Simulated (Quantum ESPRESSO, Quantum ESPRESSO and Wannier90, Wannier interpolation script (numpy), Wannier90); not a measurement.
# Turning the moments of HfCo

Aim: see how the Hall vector of HfCo follows the direction of the moments.

Method: PBE, plane waves, spinors with spin–orbit coupling; Wannier interpolation, in Quantum ESPRESSO and Wannier90.

Most raw output is cut from this account.

## (1) The structure

The structure is cubic, space group Pm-3m (No. 221). The conventional cell has a = 3.164 Å, b = 3.164 Å, c = 3.164 Å, α = 90.00°, β = 90.00°, γ = 90.00°. Nearest to Hf lie 8 Co at 2.74 Å. Nearest to Co lie 8 Hf at 2.74 Å. Farther neighbours are not listed.

As a file:

```cif
data_structure
_symmetry_space_group_name_H-M 'Pm-3m'
_symmetry_Int_Tables_number 221
_cell_length_a 3.1640
_cell_length_b 3.1640
_cell_length_c 3.1640
_cell_angle_alpha 90.000
_cell_angle_beta 90.000
_cell_angle_gamma 90.000
_cell_volume 31.67
loop_
_atom_site_label
_atom_site_type_symbol
_atom_site_symmetry_multiplicity
_atom_site_Wyckoff_symbol
_atom_site_fract_x
_atom_site_fract_y
_atom_site_fract_z
_atom_site_occupancy
Hf1 Hf 1 b 0.50000 0.50000 0.50000 1
Co1 Co 1 a 0.00000 0.00000 0.00000 1
```

The cell is taken from the Crystallography Open Database. 

## (2) SCF on spinors, Quantum ESPRESSO

Anomalous and spin Hall currents need spin–orbit coupling here, so the states are spinors from the start. The run fixes the density and the energy scale for the windows of the Wannier step. With the coupling on, the direction of the moments lowers the symmetry and decides which components may be finite.

Starting order: parallel moments, majority spin along (0.00, 0.00, 1.00).

Input file scf.in:

```
&control
  calculation = 'scf', prefix = 'w', outdir = './tmp', pseudo_dir = './pseudo'
/
&system
  ibrav = 0, nat = 2, ntyp = 2
  ecutwfc = 82
  occupations = 'smearing', smearing = 'fd', degauss = 0.003675
  nbnd = 55
  noncolin = .true., lspinorb = .true.
  starting_magnetization(2) = 0.176, angle1(2) = 0.0000, angle2(2) = 0.0000
/
&electrons
  conv_thr = 1e-09, mixing_beta = 0.4, mixing_mode = 'plain', electron_maxstep = 100
/
CELL_PARAMETERS angstrom
 3.16400000 0.00000000 0.00000000
 0.00000000 3.16400000 0.00000000
 0.00000000 0.00000000 3.16400000
ATOMIC_SPECIES
 Hf 1.0 Hf.upf
 Co 1.0 Co.upf
ATOMIC_POSITIONS crystal
 Hf 0.50000000 0.50000000 0.50000000
 Co 0.00000000 0.00000000 0.00000000
K_POINTS automatic
 7 7 7 0 0 0
```

Started as:

```sh
OMP_NUM_THREADS=1 mpirun -n 4 pw.x -nk 4 -in scf.in > scf.out
```

The job ended after 38 s (4 MPI ranks of AMD EPYC 9R14 (Zen 4), shared host).

Read from the output:

```yaml
fermi_energy: 17.14 eV
magnetization: 0, 0, 0.79 μB
absolute_magnetization: 1.06 μB
```

The run ends ferromagnetic, in the typed pattern.

## (3) Non-self-consistent run

This interface needs every point of a uniform mesh, without symmetry, and many empty states for the outer window.

Input file nscf.in:

```
&control
  calculation = 'nscf', prefix = 'w', outdir = './tmp', pseudo_dir = './pseudo', verbosity = 'low'
/
&system
  ibrav = 0, nat = 2, ntyp = 2
  ecutwfc = 82
  occupations = 'smearing', smearing = 'fd', degauss = 0.003675
  nbnd = 90
  noncolin = .true., lspinorb = .true.
  starting_magnetization(2) = 0.176, angle1(2) = 0.0000, angle2(2) = 0.0000
  nosym = .true., noinv = .true.
/
&electrons
  conv_thr = 1e-09, mixing_beta = 0.4, mixing_mode = 'plain', electron_maxstep = 100, diago_full_acc = .true.
/
CELL_PARAMETERS angstrom
 3.16400000 0.00000000 0.00000000
 0.00000000 3.16400000 0.00000000
 0.00000000 0.00000000 3.16400000
ATOMIC_SPECIES
 Hf 1.0 Hf.upf
 Co 1.0 Co.upf
ATOMIC_POSITIONS crystal
 Hf 0.50000000 0.50000000 0.50000000
 Co 0.00000000 0.00000000 0.00000000
K_POINTS crystal
64
 0.0000000000 0.0000000000 0.0000000000 0.01562500
 0.0000000000 0.0000000000 0.2500000000 0.01562500
 0.0000000000 0.0000000000 0.5000000000 0.01562500
 ... (the rest of the uniform mesh)
```

Started as:

```sh
OMP_NUM_THREADS=1 mpirun -n 4 pw.x -nk 4 -in nscf.in > nscf.out
```

Wall time 63 s (4 MPI ranks); 4.2 min of CPU time.

## (4) The interface to Wannier90

Overlaps between neighbouring points give spreads and the position operator; the spin matrices serve the spin current.

Input file pw2wan.in:

```
&inputpp
  outdir = './tmp', prefix = 'w', seedname = 'w'
  write_mmn = .true., write_amn = .true., write_spn = .true., spn_formatted = .true.
/
```

Started as:

```sh
OMP_NUM_THREADS=1 mpirun -n 4 pw2wannier90.x -in pw2wan.in > pw2wannier90.out
```

Wall time 17 s (4 MPI ranks); 67 s of CPU time.

## (5) Wannier90

The subspace is chosen for smoothness across the zone with the frozen states kept; with no localisation steps the functions are the projections of the trial orbitals on that subspace.

Input file w.win:

```
num_wann = 36
num_bands = 74
exclude_bands = 1-16
dis_win_max = 58.45
dis_froz_max = 20.14
dis_num_iter = 40
dis_conv_tol = 1e-7
dis_mix_ratio = 0.8
num_iter = 0
conv_tol = 1e-6
conv_window = 4
num_print_cycles = 50
guiding_centres = true
spinors = true
spn_formatted = true
write_u_matrices = true
begin projections
f=0.500000,0.500000,0.500000:s;p;d
f=0.000000,0.000000,0.000000:s;p;d
end projections
begin unit_cell_cart
ang
 3.16400000 0.00000000 0.00000000
 0.00000000 3.16400000 0.00000000
 0.00000000 0.00000000 3.16400000
end unit_cell_cart
begin atoms_frac
Hf 0.50000000 0.50000000 0.50000000
Co 0.00000000 0.00000000 0.00000000
end atoms_frac
mp_grid = 4 4 4
begin kpoints
 0.0000000000 0.0000000000 0.0000000000
 0.0000000000 0.0000000000 0.2500000000
 0.0000000000 0.0000000000 0.5000000000
 ... (the rest of the uniform mesh)
end kpoints
```

Started as:

```sh
OMP_NUM_THREADS=1 mpirun -n 4 wannier90.x w > wannier90.out
```

Wannier90's subspace iteration was stopped at its cap, which is common practice; the check of the interpolation is the first test of the model.

This step gave:

* gauge-invariant spread: 28.52 Å²
* diagonal spread: 7.06e-4 Å²
* off-diagonal spread: 21.74 Å²
* total spread: 50.26 Å²

## (6) Interpolation on dense meshes

Now the model is summed over the zone. Several meshes show the convergence; the finer ones use the symmetry of the state to skip equivalent points.

A script takes Wannier90's subspace and gauge as they are, with no iterations of its own, and reads the exact spin matrices. Pairs of states closer than 0.02 eV are damped in the spin and orbital sums (the key broadening serves the optics alone). Meshes are rounded to multiples of the Wannier mesh, and the results are averaged over the point group, which imposes its zeros and equalities. The key l_leaves_out drops the listed p shells from the orbital operator. Vectors are given as (σ_yz, σ_zx, σ_xy). The axis is that of the majority spin, which the programs print as a positive magnetization (up less down electrons); the magnetic moment of electrons points against their spin, so papers that count along it give the other sign.

Input file berry.in:

```
seed = w
model = wannier90
reduce_mesh = true
fermi_energy = 17.14271
temperature = 200
threads = 4
electrons = 13
moments = -0.000 -0.000 -0.050  -0.000 -0.000 0.920
meshes = 32 32 32  68 68 68  100 100 100
outer_window = 8.66 58.45
frozen_window = 8.66 20.14
l_leaves_out = 2 5  # p shells of the metals
broadening = 0.1
plane = -0.5 -0.0 -0.5  1 0 0  0 0 1
plane_points = 61
node_window = 0.2
node_mesh = 14
```

Started as:

```sh
python berry.py berry.in
```

Wall time 82 s (4 threads); peak memory 0.36 GiB; 5 min of CPU time.

The model could not be held against a path, so its sums are not taken as properties.

Numbers from this step:

```yaml
least_singular_value_of_the_projections: 0.05212
```

## (7) SCF on spinors, Quantum ESPRESSO

The moments are set along another axis, and the chain is run anew.

Starting order: parallel moments, majority spin along (0.58, 0.58, 0.58).

Edit scf.in of step 2 so:

```diff
@@ -9,3 +9,3 @@
   noncolin = .true., lspinorb = .true.
-  starting_magnetization(2) = 0.176, angle1(2) = 0.0000, angle2(2) = 0.0000
+  starting_magnetization(2) = 0.176, angle1(2) = 54.7356, angle2(2) = 45.0000
 /
```

Started as:

```sh
OMP_NUM_THREADS=1 mpirun -n 4 pw.x -nk 4 -in scf.in > scf.out
```

Wall time 44 s (4 MPI ranks); 2.9 min of CPU time.

This step gave:

- Fermi energy: 17.14 eV
- magnetization: 0.45, 0.45, 0.45 μB
- absolute magnetization: 1.06 μB

The run ends ferromagnetic, in the typed pattern.

## (8) Wannier90

Wannier90 is run for this member, with no localisation steps.

Edit w.win of step 5 so:

```diff
@@ -3,3 +3,3 @@
 exclude_bands = 1-16
-dis_win_max = 58.45
+dis_win_max = 58.46
 dis_froz_max = 20.14
```

Started as:

```sh
OMP_NUM_THREADS=1 mpirun -n 4 wannier90.x w > wannier90.out
```

Wannier90's subspace iteration was stopped at its cap, which is common practice; the check of the interpolation is the first test of the model.

Numbers from this step:

```yaml
gauge_invariant_spread: 28.51 Å²
diagonal_spread: 7.07e-4 Å²
off_diagonal_spread: 21.73 Å²
total_spread: 50.24 Å²
```

## (9) Berry-phase sums

The same sums are made on Wannier90's model.

Input file berry.in:

```
seed = w
model = wannier90
reduce_mesh = true
fermi_energy = 17.14326
temperature = 200
threads = 4
electrons = 13
moments = -0.029 -0.029 -0.029  0.531 0.531 0.531
meshes = 32 32 32  68 68 68  100 100 100
outer_window = 8.66 58.46
frozen_window = 8.66 20.14
l_leaves_out = 2 5  # p shells of the metals
broadening = 0.1
plane = -0.5 -0.0 -0.5  1 0 0  0 0 1
plane_points = 61
node_window = 0.2
node_mesh = 14
```

Started as:

```sh
python berry.py berry.in
```

Wall time 1.8 min (4 threads); peak memory 0.36 GiB; 6.5 min of CPU time.

The model could not be held against a path, so its sums are not taken as properties.

Numbers from this step:

```
least singular value of the projections : 0.05212
```

## (10) Summary of results

```json
{
  "comparison": "none obtained"
}
```

**Reading.** Fewer than two runs gave values that stand (spin along (0.00, 0.00, 1.00): the model could not be checked on a path and spin along (0.58, 0.58, 0.58): the model could not be checked on a path), so the series gives no comparison.

[Logs and program files are shortened in this print: banners, set-up blocks, solver, clock and traceback lines can be left out without a mark of their own.]

[Logs are printed without paths, hosts, clocks, repeated set-up lines and the standing remarks that a program may print on its own settings, such as how far it seeks lower states.]

[Hosts, paths, dates, database ids (printed as entryN), source tags and the programs' standing remarks are cut or masked in the printed files.]

[Where a cell is said to come from a database of computed structures, the database is the Materials Project.]

[Lattice constants of own cells that a recipe calls measured were typed without a cited source.]

[This study's Quantum ESPRESSO runs used version 7.5.]
